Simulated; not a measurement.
# Computing U for Eu in EuAsPt

Wanted: U for Eu in EuAsPt without fitting to experiment.

Calculated with an electronic-structure code; functionals named at each step; plane waves, U on orthogonalised atomic orbitals unless named otherwise, collinear spin, no spin–orbit coupling.

Report form: the programs' logs are mostly left out.

## Step 1: The starting structure

It takes space group I4_1md (No. 109, tetragonal). The conventional cell has a = 4.232 Å, b = 4.232 Å, c = 14.946 Å, α = 90.00°, β = 90.00°, γ = 90.00°. Nearest to Eu lie 6 As at 3.23 to 3.28 Å and 6 Pt at 3.24 to 3.27 Å. Nearest to As lie 3 Pt at 2.46 to 2.47 Å and 6 Eu at 3.23 to 3.28 Å. Nearest to Pt lie 3 As at 2.46 to 2.47 Å and 6 Eu at 3.24 to 3.27 Å. Farther neighbours are not listed.

The cell comes from a database of computed structures, and need not be the one that the compound takes in experiment.

## Step 2: Choosing the state

The response depends on the magnetic state, so a state is chosen first, with a typed U.

2 starts were run under PBE with U = 6.12 eV on Eu f, ortho-atomic projectors; the lowest per atom is taken, and its run is shown. Energies are taken at zero occupation width.

input.yaml reads:

```yaml
crystal:
  lattice:
    - [-2.115813156, 2.115813156, 7.473205003]
    - [2.115813156, -2.115813156, 7.473205003]
    - [2.115813156, 2.115813156, -7.473205003]
  atoms:
    - { symbol: Eu, position: [0.74953758, 0.74953758, 0.0], spin: 7.0 }
    - { symbol: Eu, position: [0.49953758, 0.99953758, 0.5], spin: -7.0 }
    - { symbol: As, position: [0.33150603, 0.33150603, 0.0] }
    - { symbol: As, position: [0.08150603, 0.58150603, 0.5] }
    - { symbol: Pt, position: [0.91603045, 0.41603045, 0.5] }
    - { symbol: Pt, position: [0.16603045, 0.16603045, 0.0] }
magnetization:
  spin_polarized: true
kpoints:
  mp_grid: { grid: [10, 10, 10] }
hamiltonian:
  xc: pbe
  hubbard:
    sites: [{ species: Eu, l: f, u_eff: 6.12 }]
    projectors: ortho-atomic
scf:
  occupations: { method: fermi_dirac, width: 0.1 }
output:
  eigenvalues: true
  write_density: true
  write_potential: true
  elf: true
  volumetric_format: npy
```

Run with:

```bash
$ dft run input.yaml --threads 8 --pin off --max-ram 14336MiB --backend cpu --events-out ev --progress --plain --runs-dir out
```

It took 4.9 min on 8 threads of Arm Neoverse N1, shared host; peak memory 2.9 GiB; 35 min of CPU time.

| start | atoms | final state | energy (meV an atom) |
| --- | --- | --- | --- |
| parallel ++ | 6 | ferromagnetic | 0.1 |
| compensated +− | 6 | antiferromagnetic | 0.0 |

Spin moment in the sphere by atom:

| atom | spin moment in the sphere (μB) |
| --- | --- |
| Eu1 | 6.90 |
| Eu2 | -6.90 |
| As3 | -0.01 |
| As4 | 0.01 |
| Pt5 | 0.01 |
| Pt6 | -0.01 |

Spin density of the compensated +− start:

Spin density in the ac plane of the conventional cell at fractional y = 0.000, with atoms of Eu and As and Pt within 0.2 Å of it.

Ten even steps from '0' (-11 e/Å³) to '9' (11 e/Å³), each cell a mean:
```
55555555555555
55555555555555
55555555555555
55555555555555
55555555555555
55555555555555
55555555555555
55555555555555
55555555555555
55555555555555
55555555555555
97555555555568
86555555555557
55555555555555
55555555555555
55555544455555
55544444444455
55444310244455
55444421344455
55544444444555
55555555555555
55555555555555
55555555555555
55555555555555
```
Columns run along a (4.2 Å), rows up along c (14.9 Å), edges of the conventional cell, whose origin can differ from the input's. Atoms in or near the plane, at fractional coordinates: Eu at (0.00, 0.50), Eu at (0.50, 0.25), As at (0.00, 0.08), As at (0.50, 0.83), Pt at (0.50, 0.67), Pt at (0.00, 0.92).

## Step 3: PBE

A run without U, to see what the plain functional makes of this start.

input.yaml reads:

```yaml
crystal:
  lattice:
    - [-2.115813156, 2.115813156, 7.473205003]
    - [2.115813156, -2.115813156, 7.473205003]
    - [2.115813156, 2.115813156, -7.473205003]
  atoms:
    - { symbol: Eu, position: [0.74953758, 0.74953758, 0.0], spin: 7.6 }
    - { symbol: Eu, position: [0.49953758, 0.99953758, 0.5], spin: -7.6 }
    - { symbol: As, position: [0.33150603, 0.33150603, 0.0] }
    - { symbol: As, position: [0.08150603, 0.58150603, 0.5] }
    - { symbol: Pt, position: [0.91603045, 0.41603045, 0.5] }
    - { symbol: Pt, position: [0.16603045, 0.16603045, 0.0] }
magnetization:
  spin_polarized: true
kpoints:
  mp_grid: { grid: [11, 11, 11] }
hamiltonian:
  xc: pbe
scf:
  occupations: { method: fermi_dirac, width: 0.1 }
output:
  eigenvalues: true
```

The job ended after 3.4 min (8 threads; peak memory 2.8 GiB).

This step gave:

```
magnetization  : 0 μB
final state    : antiferromagnetic
largest moment : 6.655 μB
```

## Step 4: PBE, one cell

The cheapest recipe shifts the site in the one cell.

input.yaml: that of step 3 with these lines changed.

```diff
@@ -15,5 +15,8 @@
 kpoints:
-  mp_grid: { grid: [11, 11, 11] }
+  mp_grid: { grid: [9, 9, 9] }
 hamiltonian:
   xc: pbe
+  hubbard:
+    sites: [{ species: Eu, l: f, u_eff: linear-response }]
+    projectors: ortho-atomic
 scf:
```

Elapsed: 10 min, on 8 threads; peak memory 2.6 GiB; 75 min of CPU time.

Bare and screened response, and U:

| site | electrons | χ₀ (1/eV) | χ (1/eV) | U (eV) |
| --- | --- | --- | --- | --- |
| Eu1 | 6.713 | -1.236 | -0.1259 | 7.09 |
| Eu2 | 6.713 | -1.236 | -0.1259 | 7.09 |

For Eu1 the on-site elements alone give 1/χ₀ − 1/χ = 7.14 eV, the inverses of the full matrices 6.93 eV, and the program reports 7.09 eV, after an interpolation towards a dense mesh that it makes on unshifted meshes and on single cells of several shells. The state, moments and gap printed next belong to the closing SCF at this U.

This step gave:

| Quantity | Value |
| --- | --- |
| magnetization | 0 μB |
| final state | antiferromagnetic |
| largest moment | 6.918 μB |

U on Eu is 7.09 eV. All images of the site are shifted together here, so the value is not converged.

## Step 5: PBE, q-mesh 2×2×2

A mesh of wavevectors stands for a supercell in which the shifted site is farther from its images.

input.yaml: that of step 4 with these lines changed.

```diff
@@ -15,3 +15,3 @@
 kpoints:
-  mp_grid: { grid: [9, 9, 9] }
+  mp_grid: { grid: [10, 10, 10] }
 hamiltonian:
@@ -21,2 +21,3 @@
     projectors: ortho-atomic
+    lr: { qmesh: [2, 2, 2] }
 scf:
```

The job ended after 41 min (8 threads; peak memory 8.7 GiB).

Bare and screened response, and U:

| site | electrons | χ₀ (1/eV) | χ (1/eV) | U (eV) |
| --- | --- | --- | --- | --- |
| Eu1 | 6.714 | -1.708 | -0.1274 | 7.25 |
| Eu2 | 6.714 | -1.708 | -0.1274 | 7.25 |

For Eu1 the on-site elements alone give 1/χ₀ − 1/χ = 7.27 eV, the inverses of the full matrices 7.23 eV, and the program reports 7.25 eV, after an interpolation towards a dense mesh that it makes on unshifted meshes and on single cells of several shells. The state, moments and gap printed next belong to the closing SCF at this U.

Read from the output:

- magnetization: 0 μB
- final state: antiferromagnetic
- largest moment: 6.92 μB

U on Eu is 7.25 eV here against 7.09 eV (+2 %) in the run that differs in the way the response is sampled and in its k-mesh (PBE, one cell), at 3.9 times its CPU time.

## Step 6: PBE, one cell

This input is changed on purpose, to see how the response run answers a poor choice.

input.yaml: that of step 5 with these lines changed.

```diff
@@ -15,3 +15,3 @@
 kpoints:
-  mp_grid: { grid: [10, 10, 10] }
+  mp_grid: { grid: [13, 13, 13] }
 hamiltonian:
@@ -21,5 +21,6 @@
     projectors: ortho-atomic
-    lr: { qmesh: [2, 2, 2] }
+    lr: { d_alpha: 2.0 }
 scf:
   occupations: { method: fermi_dirac, width: 0.1 }
+  max_iter: 100
 output:
```

Elapsed: 25 min, on 8 threads; peak memory 5.6 GiB.

The run was stopped unfinished when the time set aside for it ran out, so what it printed is not taken as a result. The fault in the input: a perturbation far outside the linear range.

## Step 7: Side by side

| run | k-mesh | state of the response | U(Eu) (eV) | largest moment at that U (μB) | CPU time |
| --- | --- | --- | --- | --- | --- |
| PBE | 11×11×11 | - | 0 | 6.66 | 25 min |
| PBE, one cell | 9×9×9 | chosen order | 7.09 | 6.92 | 75 min |
| PBE, q-mesh 2×2×2 | 10×10×10 | chosen order | 7.25 | 6.92 | 4.9 h |

## Step 8: What came out

| Item | Value |
| --- | --- |
| U(Eu), one-shot value on the finest mesh | 7.25 eV |
| range of U(Eu) over these recipes | 7.09 to 7.25 eV |

**Reading.** Linear response puts U for Eu in EuAsPt at 7.3 eV (PBE, q-mesh 2×2×2), and the recipes tried spread from 7.1 to 7.3 eV. The cheapest one-shot value (PBE, one cell) is 7.09 eV and that on the finest mesh (PBE, q-mesh 2×2×2) 7.25 eV, -2 % apart, at 3.9 times the CPU time. The magnetic states on which the responses were measured: chosen order; 2 starts finished among the 2 run to choose the order.

[Logs and program files are shortened in this print: banners, set-up blocks, solver, clock and traceback lines can be left out without a mark of their own.]

[Logs are printed without paths, hosts, clocks, repeated set-up lines and the standing remarks that a program may print on its own settings, such as how far it seeks lower states.]

[Hosts, paths, dates, database ids (printed as entryN), source tags and the programs' standing remarks are cut or masked in the printed files.]

[Where a cell is said to come from a database of computed structures, the database is the Materials Project.]
